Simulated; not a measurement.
# Direct or indirect: CdCl2 sheet (P-4m2)

```xyz
3
Lattice="4.0748 0.0000 0.0000 0.0000 4.0748 0.0000 0.0000 0.0000 17.9300" Properties=species:S:1:pos:R:3 pbc="T T T"
Cd    0.0000    0.0000    8.9650
Cl    2.0374    0.0000   10.4286
Cl    0.0000    2.0374    7.5014
```

Method: PBE, independent particles, without spin-orbit coupling, line width 0.15 eV (Gaussian). The band structure gives a fundamental gap of 3.65 eV. The spectrum of vertical transitions near the edge:

```csv
E (eV),"absorbance (%), E ∥ xy"
3.18,0.00
3.30,0.00
3.42,0.03
3.54,0.26
3.66,0.84
3.78,1.32
3.90,1.43
4.02,1.41
4.14,1.40
4.26,1.38
4.38,1.40
4.50,1.59
4.62,2.03
4.74,2.32
4.86,2.42
```

(1) Is the gap direct or indirect, and about where do vertical transitions set in?

## Answers

(1) Direct: the band path has its least direct gap at the fundamental one, 3.65 eV, and the curves rise from there. Lines are broadened by 0.15 eV, which spreads the edge.

Note: cells built here by substitution need not match a known phase.

Wall times of the underlying runs (PBE, CdCl2, 3 atoms, k-mesh 6×6×1, cutoff 420 eV), all on 4 threads of Intel Xeon Platinum 8488C (Sapphire Rapids), shared host:

| run | dense mesh | wall time |
| --- | --- | --- |
| cell relaxation | – | 9.5 s |
| SCF and bands | – | 3.8 s |
| SCF and optical response | 14×14×1 | 23 s |

[Logs are printed without paths, hosts, clocks, repeated set-up lines and the standing remarks that a program may print on its own settings, such as how far it seeks lower states.]
